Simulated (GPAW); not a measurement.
# Core-hole calculation of the O K edge in Ca3GeO (Pm-3m)

Aim: the near-edge shape at the O K edge of Ca3GeO (Pm-3m), and what the core hole does to it.

Main program and level: GPAW 26.7.0; X-ray absorption from dipole matrix elements to empty bands, plane-wave PAW LDA.

## 1. Starting point

It takes space group Pm-3m (No. 221, cubic). Conventional cell: a = 4.728 Å, b = 4.728 Å, c = 4.728 Å, α = 90.00°, β = 90.00°, γ = 90.00°. Nearest to Ge lie 12 Ca at 3.34 Å. Nearest to Ca lie 2 O at 2.36 Å. Nearest to O lie 6 Ca at 2.36 Å. Farther neighbours and most contacts between anions are not listed.

As a file:

```cif
data_structure
_symmetry_space_group_name_H-M 'Pm-3m'
_symmetry_Int_Tables_number 221
_cell_length_a 4.7280
_cell_length_b 4.7280
_cell_length_c 4.7280
_cell_angle_alpha 90.000
_cell_angle_beta 90.000
_cell_angle_gamma 90.000
_cell_volume 105.69
loop_
_atom_site_label
_atom_site_type_symbol
_atom_site_symmetry_multiplicity
_atom_site_Wyckoff_symbol
_atom_site_fract_x
_atom_site_fract_y
_atom_site_fract_z
_atom_site_occupancy
Ge1 Ge 1 a 0.00000 0.00000 0.00000 1
Ca1 Ca 3 c 0.50000 0.00000 0.50000 1
O1 O 1 b 0.50000 0.50000 0.50000 1
```

## 2. Ground state of the crystal

The ground state comes first: it tells whether the system has a gap, which decides how the excited electron is treated.

scf.py reads:

```python
import numpy as np
from ase import Atoms
from ase.parallel import parprint, paropen
from gpaw import GPAW, PW, FermiDirac, Mixer, MixerDif, setup_paths
from gpaw.test import gen
setup_paths.insert(0, '.')
gen('O', name='nch1s', xcname='LDA', corehole=(1, 0, 0), write_xml=True)
from gpaw.mpi import world
world.barrier()

atoms = Atoms('GeCa3O',
    cell=[[4.728, 0, 0],
     [0, 4.728, 0],
     [0, 0, 4.728]],
    scaled_positions=[[0, 0, 0],
     [0.5, 0, 0.5],
     [0, 0.5, 0.5],
     [0.5, 0.5, 0],
     [0.5, 0.5, 0.5]],
    pbc=True)
atoms.calc = calc = GPAW(legacy_gpaw=True, mode=PW(500, force_complex_dtype=True), xc='LDA', setups={4: 'nch1s'},
    kpts={'size': (5, 5, 5), 'gamma': True}, occupations=FermiDirac(0.05),
    charge=0, mixer=Mixer(0.1, 5, 50), maxiter=150,
    convergence={'density': 0.0001, 'eigenstates': 1e-6}, txt='scf.txt')
energy = atoms.get_potential_energy() + calc.get_reference_energy()
ef = calc.get_fermi_level()
out = dict(energy=energy, fermi=ef, forces=atoms.get_forces().tolist())
parprint(f'all-electron energy {energy:.4f} eV, Fermi level {ef:.4f} eV')
ev = np.array([[calc.get_eigenvalues(k, s) for k in range(len(calc.get_ibz_k_points()))] for s in range(calc.get_number_of_spins())])
out['homo'], out['lumo'], out['counts'] = ev[ev < ef].max(), ev[ev > ef].min(), sorted(set((ev < ef).sum((0, 2)).tolist()))
out['filled'] = (ev[:, 0] < ef).sum(1).tolist()
import json
with paropen('out.json', 'w') as f:
    json.dump(out, f)
```

Started as:

```sh
> OMP_NUM_THREADS=1 mpirun -n 4 gpaw python scf.py
```

Numbers of over 12 decimals in the logs are rounded to 6 here.

The log of the run:

```text
Input parameters:
  convergence: {density: 0.0001,
                eigenstates: 1e-06}
  kpts: {gamma: True,
         size: (5, 5, 5)}
  maxiter: 150
  mixer: {backend: pulay,
          beta: 0.1,
          method: separate,
          nmaxold: 5,
          weight: 50}
  mode: {ecut: 500.0,
         force_complex_dtype: True,
         name: pw}
  occupations: {fixmagmom: False,
                name: fermi-dirac,
                width: 0.05}
  setups: {4: nch1s}

Initialize ...

[... PAW data sets ...]

Reference energy: -114444.964346  # eV

Spin-paired calculation

[... convergence settings ...]
Symmetries present (total): 48
  [... symmetry matrices ...]

125 k-points: 5 x 5 x 5 Monkhorst-Pack grid
10 k-points in the irreducible part of the Brillouin zone
       k-points in crystal coordinates                weights
   0:     0.00000000    0.00000000    0.00000000          1/125
   1:     0.20000000    0.00000000    0.00000000          6/125
   2:     0.20000000    0.20000000    0.00000000         12/125
   3:     0.20000000    0.20000000    0.20000000          8/125
   4:     0.40000000    0.00000000    0.00000000          6/125
   5:     0.40000000    0.20000000    0.00000000         24/125
   6:     0.40000000    0.20000000    0.20000000         24/125
   7:     0.40000000    0.40000000    0.00000000         12/125
   8:     0.40000000    0.40000000    0.20000000         24/125
   9:     0.40000000    0.40000000    0.40000000          8/125

Wave functions: Plane wave expansion
  Cutoff energy: 500.000 eV
  Number of coefficients (min, max): 2668, 2721
  Pulay-stress correction: 0.000000 eV/Ang^3 (de/decut=0.000000)
  Using FFTW library
  Wavefunction extrapolation:
    Improved wavefunction reuse through dual PAW basis

Occupation numbers: Fermi-Dirac:
  width: 0.0500  # eV

Eigensolver
   Davidson(niter=2)

Densities:
  Coarse grid: 25*25*25 grid
  Fine grid: 50*50*50 grid
  Total Charge: 0.000000

Density mixing:
  Method: separate
  Backend: pulay
  Linear mixing parameter: 0.1
  old densities: 5
  Width of damping distribution: 1.1
  Damping of long wavelength oscillations: 50

[... Hamiltonian set-up ...]
Number of atoms: 5
Number of atomic orbitals: 23
Number of bands in calculation: 23
Number of valence electrons: 40
Bands to converge: occupied

... initialized

Initializing position-dependent things.

Density initialized from atomic densities
Creating initial wave functions:
  23 bands from LCAO basis set

Positions:
   0 Ge     0.000000    0.000000    0.000000    ( 0.0000,  0.0000,  0.0000)
   1 Ca     2.364000    0.000000    2.364000    ( 0.0000,  0.0000,  0.0000)
   2 Ca     0.000000    2.364000    2.364000    ( 0.0000,  0.0000,  0.0000)
   3 Ca     2.364000    2.364000    0.000000    ( 0.0000,  0.0000,  0.0000)
   4 O      2.364000    2.364000    2.364000    ( 0.0000,  0.0000,  0.0000)

Unit cell:
           periodic     x           y           z      points  spacing
  1. axis:    yes    4.728000    0.000000    0.000000    25     0.1891
  2. axis:    yes    0.000000    4.728000    0.000000    25     0.1891
  3. axis:    yes    0.000000    0.000000    4.728000    25     0.1891

  Lengths:   4.728000   4.728000   4.728000
  Angles:   90.000000  90.000000  90.000000

Effective grid spacing dv^(1/3) = 0.1891

iter:   1   -26.851476
iter:   2   -26.404470   -0.47  -1.07
iter:   3   -26.026412   -0.73  -1.21
iter:   4   -26.064180   -1.44  -1.41
iter:   5   -26.058311   -2.23  -1.53
iter:   6   -26.058096c  -2.18  -2.15
iter:   7   -26.060332c  -3.14  -2.54
iter:   8   -26.056115c  -3.55  -2.46
iter:   9   -26.053756c  -3.54  -2.67
iter:  10   -26.053851c  -4.37  -3.06
iter:  11   -26.053871c  -4.73  -3.12
iter:  12   -26.053926c  -4.52  -3.48
iter:  13   -26.053889c  -5.36  -3.32
iter:  14   -26.053868c  -5.65  -3.55
iter:  15   -26.053853c  -5.44  -3.73
iter:  16   -26.053854c  -6.15c -4.37c

Converged after 16 iterations.

Dipole moment: (-0.000000, -0.000000, -0.000000) |e|*Ang

Energy contributions relative to reference atoms: (reference = -114444.964346)

Kinetic:        +14.984141
Potential:       -5.208677
External:        +0.000000
XC:             -33.962342
Entropy (-ST):   -0.002739
Local:           -1.865607
SIC:             +0.000000
--------------------------
Free energy:    -26.055223
Extrapolated:   -26.053854

Showing only first 2 kpts
 Kpt  Band  Eigenvalues  Occupancy
  0    18      6.17172    1.56239
  0    19      6.24290    0.92476
  0    20      6.24290    0.92476
  0    21      6.24290    0.92476

  1    18      5.73896    1.99990
  1    19      5.73896    1.99990
  1    20      6.47334    0.01699
  1    21      6.97097    0.00000

Fermi level: 6.23536

No gap
No difference between direct/indirect transitions

Forces in eV/Ang:
  0 Ge    0.00000    0.00000    0.00000
  1 Ca    0.00000    0.00000   -0.00000
  2 Ca    0.00000    0.00000    0.00000
  3 Ca   -0.00000   -0.00000    0.00000
  4 O     0.00000    0.00000    0.00000
Scalar-relativistic atomic LDA calculation for O (Oxygen, Z=8)
Core hole in 1s state (1s occupation: 2.0)
300 radial gridpoints.
|------------------------------------------------|
|------------------------------------------------|
[... the atom generator's iteration count ...]

Energy contributions:
-------------------------
Kinetic:      +74.266897
XC:            -7.772280
Potential:   -141.018865
-------------------------
Total:        -74.524248

state      eigenvalue         ekin         rmax
-----------------------------------------------
1s^2.0 :   -18.772897    28.821965        0.130
2s^2.0 :    -0.872866     3.204810        0.874
2p^4.0 :    -0.337925     2.553337        0.813
-----------------------------------------------
(units: Bohr and Hartree)

Generating PAW setup
Kinetic energy of the core from tauc = 57.689706
Cutoffs:
rc(s)=1.300
rc(p)=1.130
rc(d)=1.170
rc(vbar)=1.300
rc(comp)=1.260
rc(nct)=1.300

Kinetic energy of the core states: 57.643930
Charge: 0.0
Core electrons: 2.0
Valence electrons: 6.0
Pseudo-core charge: 0.000776
Shape function alpha=6.299
Pseudo-electron charge 5.666261
state    eigenvalue         norm
--------------------------------
2s(2) :    -0.872866     1.079797
*s    :     0.127134
2p(4) :    -0.337925     0.876472
*p    :     0.662075
*d    :     0.000000
--------------------------------

Diagonalizing with gridspacing h=0.050

state   all-electron     PAW
-------------------------------
2s:      -0.872866    -0.873954
2p:      -0.337925    -0.341740
*d:                    0.050276
*f:                    0.077289
-------------------------------
all-electron energy -114471.0182 eV, Fermi level 6.2354 eV
```

It took 5.7 s on 4 MPI ranks of Intel Xeon Platinum 8488C (Sapphire Rapids), shared host; peak memory 0.17 GiB.

The mesh shows no gap, so the system is treated as a metal and the core electron is put at the Fermi level (neutral cell).

## 3. Spectrum without a core hole, O atom 5

This cheap baseline ignores the attraction of the hole: it shows the absorber's empty states as they are in the ground state. The data set with a hole of occupation 0 only carries the core orbital.

The absorber has 6 Ca at 2.36 Å (octahedral, site symmetry m-3m).

xas.py reads:

```python
import numpy as np
from ase import Atoms
from ase.parallel import parprint, paropen
from gpaw import GPAW, PW, FermiDirac, Mixer, MixerDif, setup_paths
from gpaw.test import gen
setup_paths.insert(0, '.')
gen('O', name='nch1s', xcname='LDA', corehole=(1, 0, 0), write_xml=True)
from gpaw.mpi import world
world.barrier()

atoms = Atoms('GeCa3O',
    cell=[[4.728, 0, 0],
     [0, 4.728, 0],
     [0, 0, 4.728]],
    scaled_positions=[[0, 0, 0],
     [0.5, 0, 0.5],
     [0, 0.5, 0.5],
     [0.5, 0.5, 0],
     [0.5, 0.5, 0.5]],
    pbc=True)
atoms.calc = calc = GPAW(legacy_gpaw=True, mode=PW(500, force_complex_dtype=True), xc='LDA', setups={4: 'nch1s'},
    kpts={'size': (7, 7, 7), 'gamma': True}, occupations=FermiDirac(0.1),
    charge=0, mixer=Mixer(0.1, 5, 50), maxiter=150,
    convergence={'density': 0.0001, 'eigenstates': 1e-6}, txt='scf.txt')
energy = atoms.get_potential_energy() + calc.get_reference_energy()
ef = calc.get_fermi_level()
out = dict(energy=energy, fermi=ef, forces=atoms.get_forces().tolist())
parprint(f'all-electron energy {energy:.4f} eV, Fermi level {ef:.4f} eV')
ev = np.array([[calc.get_eigenvalues(k, s) for k in range(len(calc.get_ibz_k_points()))] for s in range(calc.get_number_of_spins())])
out['homo'], out['lumo'], out['counts'] = ev[ev < ef].max(), ev[ev > ef].min(), sorted(set((ev < ef).sum((0, 2)).tolist()))
out['filled'] = (ev[:, 0] < ef).sum(1).tolist()

from ase.units import Ha
from gpaw.xas import dipole_matrix_elements
nb = int(calc.get_number_of_electrons() / 2) + 66
top, nb = nb, nb + 8 + nb // 12
nscf = calc.fixed_density(kpts={'size': (7, 7, 7), 'gamma': True}, nbands=nb,
    convergence={'bands': top, 'eigenstates': 5e-3}, maxiter=60, txt='nscf.txt')
cell = atoms.cell.array
ops = [cell.T @ U.T @ np.linalg.inv(cell.T) for U in nscf.wfs.kd.symmetry.op_scc]
E = np.arange(-25, 34, 0.1)
fwhm = np.interp(E, [4, 25], [0.9, 3.5])
Y, X, zero, highest = 0, 0, 1e9, 1e9
for spin in range(nscf.get_number_of_spins()):
    wfs = nscf.wfs
    mine = wfs.bd.get_slice()  # this rank's bands
    A = dipole_matrix_elements(wfs.setups[4])
    eps = np.zeros((wfs.kd.nibzkpts, nb))
    d = np.zeros((3, A.shape[1], wfs.kd.nibzkpts, nb), complex)
    for kpt in wfs.kpt_u:
        if kpt.s == spin and 4 in kpt.P_ani:
            eps[kpt.k, mine] = kpt.eps_n * Ha
            d[:, :, kpt.k, mine] = (kpt.weight * wfs.nspins / 2) ** 0.5 * np.inner(A, kpt.P_ani[4])
    world.sum(eps)
    world.sum(d)
    T = np.einsum('amkn,bmkn->abkn', d, d.conj()).real
    T = sum(np.einsum('ai,ijkn,bj->abkn', R, T, R) for R in ops) / len(ops)
    empty = eps > ef
    zero, highest = min(zero, eps[empty].min()), min(highest, eps[:, top - 1].min())
    lines = [(eps, T, empty)] if spin == 0 else lines + [(eps, T, empty)]
for eps, T, empty in lines:
    f = np.einsum('aakn->akn', T).reshape(3, -1)
    x = eps.ravel() - zero
    w = np.interp(x, E, fwhm) / 2.35482
    g = np.exp(-0.5 * ((E[:, None] - x) / w) ** 2) / (w * (2 * np.pi) ** 0.5)
    Y = Y + (f * empty.ravel()) @ g.T
    X = X + (f * ~empty.ravel()) @ g.T
out.update(E=E.round(2).tolist(), xas=Y.tolist(), xes=X.tolist(), zero=zero, valid=highest - zero, nk=len(eps), nb=nb)
for i in range(0, len(E), 10):
    parprint(f'{E[i]:7.2f}', *(f'{v:10.3e}' for v in Y[:, i]))
import json
with paropen('out.json', 'w') as f:
    json.dump(out, f)
```

Started as:

```sh
> OMP_NUM_THREADS=1 mpirun -n 4 gpaw python xas.py
```

The log of the run:

```text
Input parameters:
  convergence: {density: 0.0001,
                eigenstates: 1e-06}
  kpts: {gamma: True,
         size: (7, 7, 7)}
  maxiter: 150
  mixer: {backend: pulay,
          beta: 0.1,
          method: separate,
          nmaxold: 5,
          weight: 50}
  mode: {ecut: 500.0,
         force_complex_dtype: True,
         name: pw}
  occupations: {fixmagmom: False,
                name: fermi-dirac,
[...]
*p    :     0.662075
*d    :     0.000000
--------------------------------

Diagonalizing with gridspacing h=0.050

state   all-electron     PAW
-------------------------------
2s:      -0.872866    -0.873954
2p:      -0.337925    -0.341740
*d:                    0.050276
*f:                    0.077289
-------------------------------
all-electron energy -114471.0360 eV, Fermi level 6.1926 eV
[...]
32.00  6.158e-05  6.158e-05  6.158e-05
  33.00  5.938e-05  5.938e-05  5.938e-05
[key lines of the parts left out:]
Converged after 17 iterations.
Dipole moment: (-0.000000, -0.000000, -0.000000) |e|*Ang
Free energy:    -26.075052
Fermi level: 6.19264
```

It took 14 s on 4 MPI ranks; peak memory 0.26 GiB; 57 s of CPU time.

The O K spectrum, O atom 5, no core hole (energy from the lowest empty level; intensity scaled to a mean of 1 over the first 20 eV):

```csv
E (eV),intensity
-2.0,0.00
-1.5,0.00
-1.0,0.00
-0.5,0.00
0.0,0.01
0.5,0.12
1.0,0.69
1.5,1.45
2.0,1.49
2.5,1.14
3.0,1.10
3.5,0.99
4.0,0.82
4.5,1.42
5.0,2.50
5.5,3.00
6.0,2.53
6.5,1.78
7.0,1.29
7.5,1.43
8.0,1.63
8.5,1.29
9.0,0.74
9.5,0.44
10.0,0.39
10.5,0.42
11.0,0.45
11.5,0.48
12.0,0.54
12.5,0.61
13.0,0.69
13.5,0.77
14.0,0.85
14.5,0.92
15.0,0.94
15.5,0.91
16.0,0.84
16.5,0.75
17.0,0.69
17.5,0.66
18.0,0.66
18.5,0.67
19.0,0.69
19.5,0.70
20.0,0.72
20.5,0.76
21.0,0.82
21.5,0.87
22.0,0.90
22.5,0.91
23.0,0.91
23.5,0.92
24.0,0.92
24.5,0.93
25.0,0.93
25.5,0.92
26.0,0.90
26.5,0.88
```

Main maxima below 24 eV (height): 1.8 eV (1.56), 5.5 eV (3.00), 8.0 eV (1.63) and 14.9 eV (0.94). A K edge sees empty p states on the absorber.

The same matrix elements for filled bands give the O K emission of O atom 5 (ground-state approximation; energy from the lowest empty level, largest value 1):

```
E (eV)  emission
-24.00      0.00
-23.25      0.00
-22.50      0.00
-21.75      0.00
-21.00      0.00
-20.25      0.00
-19.50      0.00
-18.75      0.00
-18.00      0.00
-17.25      0.00
-16.50      0.00
-15.75      0.00
-15.00      0.00
-14.25      0.00
-13.50      0.00
-12.75      0.00
-12.00      0.00
-11.25      0.00
-10.50      0.00
 -9.75      0.00
 -9.00      0.00
 -8.25      0.00
 -7.50      0.00
 -6.75      0.00
 -6.00      0.23
 -5.25      0.93
 -4.50      0.72
 -3.75      0.06
 -3.00      0.01
 -2.25      0.03
 -1.50      0.02
 -0.75      0.01
  0.00      0.00
  0.75      0.00
  1.50      0.00
  2.25      0.00
  3.00      0.00
```

Emission maxima: -5.0 eV (1.00).

## 4. Supercell without a hole, the energy reference

The photon energy needs a difference of total energies, so the cell and mesh of the coming hole run are first run without a hole.

scf.py, as its differences from that of step 2:

```diff
@@ -10,14 +10,19 @@
 
-atoms = Atoms('GeCa3O',
-    cell=[[4.728, 0, 0],
-     [0, 4.728, 0],
-     [0, 0, 4.728]],
+atoms = Atoms('Ge2Ca6O2',
+    cell=[[4.728, 0, 4.728],
+     [0, 4.728, 4.728],
+     [-4.728, 0, 4.728]],
     scaled_positions=[[0, 0, 0],
      [0.5, 0, 0.5],
+     [0.5, 0, 0],
+     [0, 0, 0.5],
+     [0, 0.5, 0],
+     [0.5, 0.5, 0.5],
      [0, 0.5, 0.5],
      [0.5, 0.5, 0],
-     [0.5, 0.5, 0.5]],
+     [0.25, 0.5, 0.75],
+     [0.75, 0.5, 0.25]],
     pbc=True)
-atoms.calc = calc = GPAW(legacy_gpaw=True, mode=PW(500, force_complex_dtype=True), xc='LDA', setups={4: 'nch1s'},
-    kpts={'size': (5, 5, 5), 'gamma': True}, occupations=FermiDirac(0.05),
+atoms.calc = calc = GPAW(legacy_gpaw=True, mode=PW(500, force_complex_dtype=True), xc='LDA', setups={8: 'nch1s'},
+    kpts={'size': (5, 5, 5), 'gamma': True}, occupations=FermiDirac(0.1),
     charge=0, mixer=Mixer(0.1, 5, 50), maxiter=150,
```

Started as:

```sh
> OMP_NUM_THREADS=1 mpirun -n 4 gpaw python scf.py
```

The log of the run:

```text
Input parameters:
  convergence: {density: 0.0001,
                eigenstates: 1e-06}
  kpts: {gamma: True,
         size: (5, 5, 5)}
  maxiter: 150
  mixer: {backend: pulay,
          beta: 0.1,
          method: separate,
          nmaxold: 5,
          weight: 50}
  mode: {ecut: 500.0,
         force_complex_dtype: True,
         name: pw}
  occupations: {fixmagmom: False,
                name: fermi-dirac,
[...]
2s(2) :    -0.872866     1.079797
*s    :     0.127134
2p(4) :    -0.337925     0.876472
*p    :     0.662075
*d    :     0.000000
--------------------------------

Diagonalizing with gridspacing h=0.050

state   all-electron     PAW
-------------------------------
2s:      -0.872866    -0.873954
2p:      -0.337925    -0.341740
*d:                    0.050276
*f:                    0.077289
-------------------------------
all-electron energy -228942.0825 eV, Fermi level 6.2208 eV
[key lines of the parts left out:]
Converged after 16 iterations.
Dipole moment: (-0.000000, -0.000000, -0.000000) |e|*Ang
Free energy:    -52.158952
Fermi level: 6.22077
```

The job ended after 16 s (4 MPI ranks; peak memory 0.23 GiB).

Reference energy: -228942.082 eV with the cores included.

[end of part 1 of 2]

[Banner, clock and machine lines of the logs are left out without a mark of their own.]

[Logs are printed without paths, hosts, clocks, repeated set-up lines and the standing remarks that a program may print on its own settings, such as how far it seeks lower states.]

[Hosts, paths, dates, database ids (printed as entryN), source tags and the programs' standing remarks are cut or masked in the printed files.]

[Lists of maxima count a maximum above −3 eV only where it reaches 4 % of the highest in the window and stands out from its surroundings by 2 % of it (1.5 % where it reaches 55 %); shoulders and weaker maxima are passed over, and of the rest the first, up to two pre-edge ones and the few strongest are named.]
